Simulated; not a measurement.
# ZnS (F-43m): V_Zn-H1, q = 0

Wanted: the geometry of V_Zn-H1 at charge 0 in ZnS (F-43m), and the states that it brings. We take a cell of 64 host atoms with 1 Zn taken out and 1 H put in.

Method: plane-wave PAW DFT, LDA; relaxation and single points of a defect supercell.

### Step 1. Set-up

The cell holds 64 atoms: 31 Zn, 32 S and 1 H. Its edges and angles: a = 10.593 Å, b = 10.593 Å, c = 10.593 Å, α = 90.0°, β = 90.0°, γ = 90.0°. It derives from ZnS (space group F-43m). Nearest the centre at fractional (0.500, 0.500, 0.500): H64 at 0.95 Å, S8 at 2.29 Å, S46 at 2.29 Å, S31 at 2.29 Å, S53 at 2.29 Å, Zn57 at 3.75 Å, Zn58 at 3.75 Å, Zn59 at 3.75 Å.

Structure file:

```xyz
64
Lattice="10.5934 0.0000 0.0000 0.0000 0.0000 -10.5934 0.0000 10.5934 0.0000" Properties=species:S:1:pos:R:3 pbc="T T T"
Zn    0.0000    0.0000    0.0000
Zn    0.0000    2.6484   -2.6484
Zn    2.6484    2.6484    0.0000
Zn    2.6484    0.0000   -2.6484
S     1.3242    3.9725   -1.3242
S     1.3242    1.3242   -3.9725
S     3.9725    1.3242   -1.3242
S     3.9725    3.9725   -3.9725
Zn    0.0000    5.2967    0.0000
Zn    0.0000    7.9451   -2.6484
Zn    2.6484    7.9451    0.0000
Zn    2.6484    5.2967   -2.6484
S     1.3242    9.2692   -1.3242
S     1.3242    6.6209   -3.9725
S     3.9725    6.6209   -1.3242
S     3.9725    9.2692   -3.9725
Zn    0.0000    0.0000   -5.2967
Zn    0.0000    2.6484   -7.9451
Zn    2.6484    2.6484   -5.2967
Zn    2.6484    0.0000   -7.9451
S     1.3242    3.9725   -6.6209
S     1.3242    1.3242   -9.2692
S     3.9725    1.3242   -6.6209
S     3.9725    3.9725   -9.2692
Zn    0.0000    5.2967   -5.2967
Zn    0.0000    7.9451   -7.9451
Zn    2.6484    7.9451   -5.2967
Zn    2.6484    5.2967   -7.9451
S     1.3242    9.2692   -6.6209
S     1.3242    6.6209   -9.2692
S     3.9725    6.6209   -6.6209
S     3.9725    9.2692   -9.2692
Zn    5.2967    0.0000    0.0000
Zn    5.2967    2.6484   -2.6484
Zn    7.9451    2.6484    0.0000
Zn    7.9451    0.0000   -2.6484
S     6.6209    3.9725   -1.3242
S     6.6209    1.3242   -3.9725
S     9.2692    1.3242   -1.3242
S     9.2692    3.9725   -3.9725
Zn    5.2967    5.2967    0.0000
Zn    5.2967    7.9451   -2.6484
Zn    7.9451    7.9451    0.0000
Zn    7.9451    5.2967   -2.6484
S     6.6209    9.2692   -1.3242
S     6.6209    6.6209   -3.9725
S     9.2692    6.6209   -1.3242
S     9.2692    9.2692   -3.9725
Zn    5.2967    0.0000   -5.2967
Zn    5.2967    2.6484   -7.9451
Zn    7.9451    2.6484   -5.2967
Zn    7.9451    0.0000   -7.9451
S     6.6209    3.9725   -6.6209
S     6.6209    1.3242   -9.2692
S     9.2692    1.3242   -6.6209
S     9.2692    3.9725   -9.2692
Zn    5.2967    7.9451   -7.9451
Zn    7.9451    7.9451   -5.2967
Zn    7.9451    5.2967   -7.9451
S     6.6209    9.2692   -6.6209
S     6.6209    6.6209   -9.2692
S     9.2692    6.6209   -6.6209
S     9.2692    9.2692   -9.2692
H     4.7490    4.7490   -4.7490
```

The host's dielectric constants go in as inputs: 6.09 for the electrons alone, 8.64 with the ions, computed on the host (DFPT, PBEsol, on the LDA cell), and a cell off the functional's own equilibrium shifts the ionic part.

The cell's shortest repeat is 10.6 Å.

Spin is on, and the cell's moment is fixed at 1 μB.

### Step 2. Geometry, LDA

Random displacements of about 0.05 Å break the site symmetry at the start, so that the relaxation can reach a distorted minimum if there is one. Forces are taken at the zone centre alone. The electron count is odd, so at least one spin is unpaired; this run locks the moment at 1 μB.

The input, q0_M1.relax_smeared/input.yaml:

```yaml
crystal:
  lattice:
    - [5.29670386, 0.0, 0.0]
    - [0.0, 0.0, -5.29670386]
    - [0.0, 5.29670386, 0.0]
  atoms:
    - { symbol: Zn, position: [0.0, 0.0, 0.0] }
    - { symbol: Zn, position: [0.0, 0.5, 0.5] }
    - { symbol: Zn, position: [0.5, 0.0, 0.5] }
    - { symbol: Zn, position: [0.5, 0.5, 0.0] }
    - { symbol: S, position: [0.25, 0.25, 0.75] }
    - { symbol: S, position: [0.25, 0.75, 0.25] }
    - { symbol: S, position: [0.75, 0.25, 0.25] }
    - { symbol: S, position: [0.75, 0.75, 0.75] }
  supercell: [2, 2, 2]
  defects:
    - { vacancy: 56 }
    - { interstitial: { symbol: H, position: [0.448297, 0.448297, 0.448297] } }
basis:
  ecutwfc: 420
  xc_grid: 2
hamiltonian:
  xc: lda
kpoints:
  mp_grid: { grid: [1, 1, 1] }
magnetization:
  spin_polarized: true
  initial_magnetization: 1
  spin_locking: { lock_magnetization: hard }
scf:
  occupations: { method: fermi_dirac, width: 0.01 }
  max_iter: 100
output:
  forces: true
  charged_corrections:
    epsilon: 6.09
    static_epsilon: 8.64
    defect_position: [0.5, 0.5, 0.5]
relax:
  f_tol: 0.01
  max_steps: 80
  random_displacement: { amplitude: 0.05, seed: 5529 }
checkpoint:
  write: "../q0_M1.relax_smeared.run"
  compress: false
  write_wavefunctions: true
  write_every: 100000
```

On the command line:

```bash
> dft run input.yaml --threads 4 --pin off --max-ram 7536MiB --backend cpu --events-out ev --progress --plain --runs-dir out
```

Numbers of over 12 decimals in the logs are rounded to 6 here.

Output:

```text
[... repeated set-up lines and file paths are left out, and long positions are rounded to six places ...]
Engine: dft, aarch64-unknown-linux-gnu
Pseudopotentials: kind: paw
Pseudopotential: Zn, paw, valence charge 12, recommended cutoff 420 eV (normal), Zn.paw
Pseudopotential: S, paw, valence charge 6, recommended cutoff 420 eV (normal), S.paw
Pseudopotential: H, paw, valence charge 1, recommended cutoff 420 eV (normal), H.paw
Functional definition: SPW92
  exchange = slater_x
  correlation = pw_c
Crystal: 64 atoms, lattice volume = 1188.795 Å³
Basis set: ecut = 420 eV, 23127 PW (Γ), exchange–correlation on 144×144×144 points (8 copies of the dense FFT grid, shifted against one another)
Bands: 347, of which v1, the nominal top of the filled ones, is band 283 counted from 1 (282 counted from 0)
Symmetry: 1 space group operations
k-points: 1
Non-local potential: Zn, projectors of the file, l = 0: 2, l = 1: 2, l = 2: 3, l = 3: 1
Non-local potential: S, projectors of the file, l = 0: 2, l = 1: 2, l = 2: 2
Non-local potential: H, projectors of the file, l = 0: 2, l = 1: 1
PAW form: soft (Blöchl's): semilocal exchange-correlation on the pseudo side does not see the compensation charge
PAW frozen core: Zn, regenerated for the run's functional, and the local potential with it (the file was generated under x = pbe(κ = 0.804, μ = 0.219515), c = pbe(β = 0.066725))
PAW frozen core: S, regenerated for the run's functional, and the local potential with it (the file was generated under x = pbe(κ = 0.804, μ = 0.219515), c = pbe(β = 0.066725))
PAW one-centre angular grid: Zn, 590 points (default); XC on 64 Gauss nodes
PAW one-centre angular grid: S, 110 points (default); XC on 64 Gauss nodes
PAW one-centre angular grid: H, 110 points (default); XC on 64 Gauss nodes
Initial density: superposition of atomic densities (chi_scale 0.1, normalization cell, long waves kept (reshape's long-wave potential 0.18 eV rms))
Starting moments: Σ|m| = 1 μB on 64 of 64 sites
Initial wavefunctions: pseudopotential atomic-orbital guess
Functional: x = slater, c = lda
iter 1 solved again at ethr=2.10e-3 eV; its pass at ethr=3.10e-3 eV (dr2=1.19e1 eV) is discarded
SCF iter   1: F=—  HF=-128525.502241 eV  |F-HF|=—  |Δ(HF+E_count)|=         —  Δρ=1.89e-2 (↑1.80e-2 ↓1.89e-2)  dr2=1.19e1  dr2_m=3.53e-2  M=1.000 μB ∫|m|=1.017 μB  β_m=0.30  ethr=2.10e-3  ⟨swp⟩=12.0  Hψ=5612  notcnv=0  defer=10
preconditioner: auto → Resta (q_TF=auto, 2.410 Å⁻¹)  ε∞=6.2  [insulator: Δε(μ)=0.027 eV  Ē_g=11.266 eV  σ=0.010 eV  W_gap=0.59  n_scr=256 (ndim 8)  ℏωp=25.6 eV  f_vac=0.000  D(μ)=32.72/eV (n_scr^D=250)  ε∞_Penn≈6.2]
spin=Collinear: Resta preconditioning applied to the charge; magnetization (m = ρ↑ − ρ↓) channel mixes plain (no charge-response kernel on spin).
SCF iter   2: F=—  HF=-128523.365919 eV  |F-HF|=—  |Δ(HF+E_count)|=    2.14e0  Δρ=1.19e-2 (↑1.16e-2 ↓1.19e-2)  dr2=5.45e0  dr2_m=1.14e-2  M=1.000 μB ∫|m|=1.020 μB  β_m=0.54  ethr=2.10e-3  ⟨swp⟩=2.0  Hψ=806  notcnv=0  defer=40
SCF iter   3: F=—  HF=-128521.909311 eV  |F-HF|=—  |Δ(HF+E_count)|=    1.46e0  Δρ=4.95e-3 (↑4.61e-3 ↓4.95e-3)  dr2=9.62e-1  dr2_m=6.69e-3  M=1.000 μB ∫|m|=1.042 μB  β_m=0.51  ethr=9.65e-4  ⟨swp⟩=2.0  Hψ=945  notcnv=0  defer=112
SCF iter   4: F=—  HF=-128521.628538 eV  |F-HF|=—  |Δ(HF+E_count)|=   2.81e-1  Δρ=1.69e-3 (↑1.65e-3 ↓1.69e-3)  dr2=1.24e-1  dr2_m=1.84e-4  M=1.000 μB ∫|m|=1.051 μB  β_m=0.75  ethr=1.70e-4  ⟨swp⟩=3.0  Hψ=1320  notcnv=0  defer=112
SCF iter   5: F=—  HF=-128521.623213 eV  |F-HF|=—  |Δ(HF+E_count)|=   5.33e-3  Δρ=5.44e-4 (↑4.29e-4 ↓5.44e-4)  dr2=2.09e-2  dr2_m=2.85e-4  M=1.000 μB ∫|m|=1.054 μB  β_m=0.76  ethr=2.19e-5  ⟨swp⟩=2.0  Hψ=1164  notcnv=0  defer=112
SCF iter   6: F=—  HF=-128521.622538 eV  |F-HF|=—  |Δ(HF+E_count)|=   6.75e-4  Δρ=3.28e-4 (↑2.96e-4 ↓3.28e-4)  dr2=8.59e-3  dr2_m=5.86e-5  M=1.000 μB ∫|m|=1.054 μB  β_m=0.74  ethr=3.70e-6  ⟨swp⟩=2.0  Hψ=1106  notcnv=0  defer=112
SCF iter   7: F=—  HF=-128521.621749 eV  |F-HF|=—  |Δ(HF+E_count)|=   7.89e-4  Δρ=2.37e-4 (↑1.72e-4 ↓2.37e-4)  dr2=4.35e-3  dr2_m=5.99e-5  M=1.000 μB ∫|m|=1.054 μB  β_m=0.72  ethr=1.52e-6  ⟨swp⟩=2.0  Hψ=1100  notcnv=0  defer=112
SCF iter   8: F=—  HF=-128521.621024 eV  |F-HF|=—  |Δ(HF+E_count)|=   7.26e-4  Δρ=1.46e-4 (↑8.85e-5 ↓1.46e-4)  dr2=1.95e-3  dr2_m=3.27e-5  M=1.000 μB ∫|m|=1.053 μB  β_m=0.67  ethr=7.70e-7  ⟨swp⟩=2.0  Hψ=1093  notcnv=0  defer=112
SCF iter   9: F=—  HF=-128521.621390 eV  |F-HF|=—  |Δ(HF+E_count)|=   3.66e-4  Δρ=4.98e-5 (↑4.70e-5 ↓4.98e-5)  dr2=5.40e-4  dr2_m=1.11e-6  M=1.000 μB ∫|m|=1.053 μB  β_m=0.84  ethr=3.45e-7  ⟨swp⟩=2.0  Hψ=925  notcnv=0  defer=112
SCF iter  10: F=—  HF=-128521.621349 eV  |F-HF|=—  |Δ(HF+E_count)|=   4.09e-5  Δρ=6.06e-5 (↑2.98e-5 ↓6.06e-5)  dr2=2.41e-4  dr2_m=7.34e-6  M=1.000 μB ∫|m|=1.053 μB  β_m=0.76  ethr=9.55e-8  ⟨swp⟩=2.0  Hψ=1087  notcnv=0  defer=112
SCF iter  11: F=—  HF=-128521.621310 eV  |F-HF|=—  |Δ(HF+E_count)|=   3.87e-5  Δρ=2.57e-5 (↑1.94e-5 ↓2.57e-5)  dr2=5.10e-5  dr2_m=7.37e-7  M=1.000 μB ∫|m|=1.053 μB  β_m=0.78  ethr=4.27e-8  ⟨swp⟩=2.0  Hψ=1088  notcnv=0  defer=112
SCF iter  12: F=—  HF=-128521.621309 eV  |F-HF|=—  |Δ(HF+E_count)|=   8.36e-7  Δρ=1.17e-5 (↑1.15e-5 ↓1.17e-5)  dr2=1.92e-5  dr2_m=9.24e-9  M=1.000 μB ∫|m|=1.053 μB  β_m=0.80  ethr=9.03e-9  ⟨swp⟩=2.0  Hψ=1085  notcnv=0  defer=112
SCF iter  13: F=—  HF=-128521.621309 eV  |F-HF|=—  |Δ(HF+E_count)|=   5.47e-8  Δρ=1.32e-5 (↑1.20e-5 ↓1.32e-5)  dr2=1.20e-5  dr2_m=7.34e-8  M=1.000 μB ∫|m|=1.053 μB  β_m=0.67  ethr=3.41e-9  ⟨swp⟩=2.0  Hψ=1085  notcnv=0  defer=112
SCF iter  14: F=—  HF=-128521.621306 eV  |F-HF|=—  |Δ(HF+E_count)|=   3.11e-6  Δρ=3.29e-6 (↑3.25e-6 ↓3.29e-6)  dr2=3.84e-6  dr2_m=1.75e-9  M=1.000 μB ∫|m|=1.053 μB  β_m=0.84  ethr=2.13e-9  ⟨swp⟩=2.0  Hψ=1085  notcnv=0  defer=112
SCF iter  15: F=-128521.621305 eV  HF=-128521.621306 eV  |F-HF|=1.32e-6  |Δ(HF+E_count)|=   3.65e-7  Δρ=3.80e-6 (↑3.64e-6 ↓3.80e-6)  dr2=1.18e-6  dr2_m=7.58e-10  M=1.000 μB ∫|m|=1.053 μB  ethr=4.42e-10  ⟨swp⟩=3.0  Hψ=1768  notcnv=0
SCF 1 converged in 15 iterations: F = -128521.621305 eV  dr2 = 1.18e-6
  greatest PAW one-centre occupation: 0.985 electrons in one spin orbital (limit 2), on the Zn atom at site 58 (counted from 0), in its partial waves of l = 2
relax step   1: F+E_penalty+E_count = -128521.62130451 eV  Δ(F+E_penalty+E_count) = +0.000e0 eV  max|allowed force component| = 1.427e0 eV/Å  Δτ_max = 0.0000 Å  (15 SCF iters, dr2 threshold 2.50e-6 eV, accepted)
[... the SCF cycles and remarks between the steps are left out from here to the last step ...]
relax step   2: F+E_penalty+E_count = -128522.39910523 eV  Δ(F+E_penalty+E_count) = -7.778e-1 eV  max|allowed force component| = 5.397e-1 eV/Å  Δτ_max = 0.1112 Å  (7 SCF iters, dr2 threshold 1.00e-4 eV, accepted)
relax step   3: F+E_penalty+E_count = -128522.70747045 eV  Δ(F+E_penalty+E_count) = -3.084e-1 eV  max|allowed force component| = 1.214e-1 eV/Å  Δτ_max = 0.0994 Å  (9 SCF iters, dr2 threshold 1.82e-5 eV, accepted)
relax step   4: F+E_penalty+E_count = -128522.71047798 eV  Δ(F+E_penalty+E_count) = -3.008e-3 eV  max|allowed force component| = 1.115e-2 eV/Å  Δτ_max = 0.0236 Å  (7 SCF iters, dr2 threshold 9.21e-7 eV, accepted)
SCF iter   1: F=—  HF=-128522.709868 eV  |F-HF|=—  |Δ(HF+E_count)|=         —  Δρ=7.89e-5 (↑7.33e-5 ↓7.89e-5)  dr2=1.16e-4  dr2_m=1.54e-6  M=1.000 μB ∫|m|=1.055 μB  β_m=0.30  ethr=2.50e-7  ⟨swp⟩=6.0  Hψ=1980  notcnv=0  defer=112
SCF iter   2: F=—  HF=-128522.709840 eV  |F-HF|=—  |Δ(HF+E_count)|=   2.78e-5  Δρ=5.71e-5 (↑5.35e-5 ↓5.71e-5)  dr2=6.38e-5  dr2_m=7.37e-7  M=1.000 μB ∫|m|=1.054 μB  β_m=0.65  ethr=2.06e-8  ⟨swp⟩=1.0  Hψ=800  notcnv=0  defer=112
SCF iter   3: F=—  HF=-128522.710602 eV  |F-HF|=—  |Δ(HF+E_count)|=   7.61e-4  Δρ=7.09e-6 (↑6.91e-6 ↓7.09e-6)  dr2=2.50e-6  dr2_m=2.79e-9  M=1.000 μB ∫|m|=1.054 μB  β_m=0.63  ethr=1.13e-8  ⟨swp⟩=2.0  Hψ=1147  notcnv=0  defer=112
SCF iter   4: F=—  HF=-128522.710601 eV  |F-HF|=—  |Δ(HF+E_count)|=   5.31e-7  Δρ=4.03e-6 (↑3.75e-6 ↓4.03e-6)  dr2=1.09e-6  dr2_m=3.76e-9  M=1.000 μB ∫|m|=1.054 μB  β_m=0.66  ethr=4.43e-10  ⟨swp⟩=2.0  Hψ=1084  notcnv=0  defer=112
SCF iter   5: F=—  HF=-128522.710601 eV  |F-HF|=—  |Δ(HF+E_count)|=   1.91e-7  Δρ=1.94e-6 (↑1.60e-6 ↓1.94e-6)  dr2=4.91e-7  dr2_m=3.10e-9  M=1.000 μB ∫|m|=1.054 μB  β_m=0.79  ethr=1.94e-10  ⟨swp⟩=2.0  Hψ=966  notcnv=0  defer=112
SCF iter   6: F=—  HF=-128522.710601 eV  |F-HF|=—  |Δ(HF+E_count)|=   6.36e-8  Δρ=7.01e-7 (↑6.83e-7 ↓7.01e-7)  dr2=1.73e-7  dr2_m=7.28e-11  M=1.000 μB ∫|m|=1.054 μB  β_m=0.89  ethr=8.68e-11  ⟨swp⟩=2.0  Hψ=866  notcnv=0  defer=112
SCF iter   7: F=-128522.710601 eV  HF=-128522.710601 eV  |F-HF|=6.70e-8  |Δ(HF+E_count)|=   2.05e-8  Δρ=6.61e-7 (↑6.32e-7 ↓6.61e-7)  dr2=5.65e-8  dr2_m=9.19e-11  M=1.000 μB ∫|m|=1.054 μB  ethr=1.77e-11  ⟨swp⟩=3.0  Hψ=1776  notcnv=0
SCF 5 converged in 7 iterations: F = -128522.710601 eV  dr2 = 5.65e-8
relax step   5: F+E_penalty+E_count = -128522.71060089 eV  Δ(F+E_penalty+E_count) = -1.229e-4 eV  max|allowed force component| = 2.570e-3 eV/Å  Δτ_max = 0.0046 Å  (7 SCF iters, accepted)
NSCF: frozen V_eff on 1 k-points
the band table was solved once a step of the walk had ended and its energy, with any forces and stress, was formed, with the checks that follow a solve (2610 applications of the Hamiltonian). They found nothing against the state; [...]
SCF converged after 7 iterations
Stability checked in part: among states of this total moment the steps that led to this state did not find it unstable. No probe was made; neither looks for a lower state of another moment (fixed_total_moment; see scf.lower_state_search)
Magnetization: 1.0000 μB (283.0000 up, 282.0000 down)
Absolute magnetization: 1.0567 μB (∫|ρ↑−ρ↓|, with the PAW one-centre terms)
Spin contamination: 0.0002 ħ² per cell (⟨S²⟩ above its minimum at these occupations)
Per-site moments (μB) at R_I (Å): [(0.00310068, 0.944638), (0.0032812, 0.942125), (0.00327625, 0.942098), [... 61 left out ...]
Free energy (F): -128522.710601 eV
Harris-Foulkes:  -128522.710601 eV  (|F-HF|=6.70e-8)
Internal energy: -128522.696736 eV  (E = F + TS)
E sigma→0 (E₀):  -128522.703668 eV
Entropy (-TS):   -0.013865 eV (-0.217 meV/atom)
Fermi energy:    6.254672 (↑ 7.264929, ↓ 6.254536) eV
--- Per-component energies (eV) ---
  E_band       = 183.319485
  E_kinetic    = 7568.997411
  E_local      = -63196.370305  (includes V_loc(G=0)·N_el)
  E_nonlocal   = 20053.602322
  E_hartree    = 26379.621031
  E_xc         = -7312.636305
  E_vxc        = -4507.294484  (∫ρ·V_xc dr)
  E_paw        = -72635.723621  (= ΣΔE_a)
  E_vpaw       = -12494.825939  (= ΣTr[D̂ρ^β])
  E_aug_tail   = -0.012502  (compensation charges beyond the density's cutoff)
  E_ewald      = -39433.348469
  E_core_change = 53.173702  (= ΣΔE_core)
  E_smearing   = -0.013865  (= −TS)
  E_closure    = 0.000000  (closes the sum)
  Σ components = -128522.710601   (vs F -128522.710601, Δ=0.00e0)
--- Forces (eV/Å), atoms counted from 1 ---
  atom   1  Zn     0.00019336    -0.00026325    -0.00025772
  atom   2  Zn     0.00014089     0.00040645    -0.00064661
  [... 5 atoms left out ...]
  atom   8  S     -0.00110368    -0.00062835    -0.00050721
  [... 3 atoms left out ...]
  atom  12  Zn    -0.00051931    -0.00021477    -0.00040503
  [... 6 atoms left out ...]
  atom  19  Zn    -0.00043040    -0.00043629     0.00073675
  [... 7 atoms left out ...]
  atom  27  Zn     0.00042047    -0.00094877     0.00023008
  [... 3 atoms left out ...]
  atom  31  S      0.00147711     0.00117290    -0.00070625
  [... 10 atoms left out ...]
  atom  42  Zn    -0.00076281    -0.00052793    -0.00056308
  [... 1 atom left out ...]
  atom  44  Zn    -0.00065611    -0.00111625    -0.00086679
  [... 1 atom left out ...]
  atom  46  S      0.00030583     0.00091023    -0.00071804
  [... 6 atoms left out ...]
  atom  53  S      0.00030419     0.00067814    -0.00014352
  [... 10 atoms left out ...]
  atom  64  H      0.00077417    -0.00002679    -0.00179197
  max |Σ_I F_I| component: 1.69e-5 eV/Å
--- Band table (eV) ---
  k-point 0 ↑: bands = ["-7.5399", "-7.2434", "-6.7841", "-6.7840", [... 339 left out ...] "12.7352", "12.7929", "12.8707", "12.8788"]
  k-point 0 ↓: bands = ["-7.5255", "-7.2274", "-6.7667", "-6.7666", [... 339 left out ...] "12.7443", "12.8032", "12.8780", "12.8891"]
--- Relaxed structure (5 steps of the walk, 5 accepted, 0 SCFs on fresh bases) ---
  F+E_penalty+E_count = -128522.71060089 eV   max|allowed force component| = 2.570e-3 eV/Å
  atoms:
    - { symbol: Zn, position: [0.000687, 0.000186, 0.000378] }
    - { symbol: Zn, position: [-6.848233267865017e-5, 0.251234, 0.251455] }
    [... 5 atoms left out ...]
    - { symbol: S, position: [0.369714, 0.369083, 0.369404] }
    [... 3 atoms left out ...]
    - { symbol: Zn, position: [0.247537, 0.246954, 0.507147] }
    [... 6 atoms left out ...]
    - { symbol: Zn, position: [0.247608, 0.506937, 0.247284] }
    [... 7 atoms left out ...]
    - { symbol: Zn, position: [0.255523, 0.505263, 0.747527] }
    [... 3 atoms left out ...]
    - { symbol: S, position: [0.380886, 0.618474, 0.618689] }
    [... 10 atoms left out ...]
    - { symbol: Zn, position: [0.505788, 0.255054, 0.747522] }
    [... 1 atom left out ...]
    - { symbol: Zn, position: [0.747886, 0.254999, 0.505547] }
    [... 1 atom left out ...]
    - { symbol: S, position: [0.619000, 0.380384, 0.618660] }
    [... 6 atoms left out ...]
    - { symbol: S, position: [0.619015, 0.618525, 0.380589] }
    [... 10 atoms left out ...]
    - { symbol: H, position: [0.445021, 0.444209, 0.444823] }
```

It took 98 s on 4 threads of Arm Neoverse V2, shared host; peak memory 2.4 GiB.

Step by step:

```csv
step,energy less that of the first step (eV),largest force component (eV/Å)
1,0.0000,1.4266
2,-0.7778,0.5397
3,-1.0862,0.1214
4,-1.0892,0.0111
5,-1.0893,0.0026
```

The atoms that moved most (Å, from the sites as typed, ahead of the random displacement, the mean shift of all atoms taken out):

```csv
atom,dx,dy,dz,length
S46,-0.070,-0.070,-0.057,0.114
S31,0.056,-0.070,0.069,0.113
S53,-0.069,0.056,0.069,0.113
S8,-0.062,-0.062,0.063,0.108
Zn58,-0.059,-0.059,0.038,0.091
Zn57,-0.038,-0.059,0.058,0.091
Zn59,-0.058,-0.038,0.058,0.091
Zn34,0.073,-0.032,0.033,0.086
```

The largest force component ends at 0.0026 eV/Å, within the tolerance of 0.01 eV/Å. The energy fell by 1.09 eV, counted from the randomly displaced start.

Neighbours of the ideal centre at the end:

```csv
atom,distance (Å)
H64,1.015
S31,2.179
S53,2.183
S46,2.185
S8,2.396
Zn57,3.665
Zn59,3.668
Zn58,3.669
Zn28,3.684
Zn27,3.686
Zn50,3.687
Zn42,3.689
Zn51,3.690
Zn44,3.693
```

Neighbours of the added atoms: H64: S8 1.38, S46 2.69, S31 2.69 Å.

[end of part 1 of 2]

[Logs are printed without paths, hosts, clocks, repeated set-up lines and the standing remarks that a program may print on its own settings, such as how far it seeks lower states.]

[Hosts, paths, dates, database ids (printed as entryN), source tags and the programs' standing remarks are cut or masked in the printed files.]

[A defect's name tells the site on which it was built; relaxed atoms can leave that site.]

[For some hosts the program warned that the k-mesh of the response run may be too coarse for force constants and the static dielectric constant; such warnings are not shown here.]
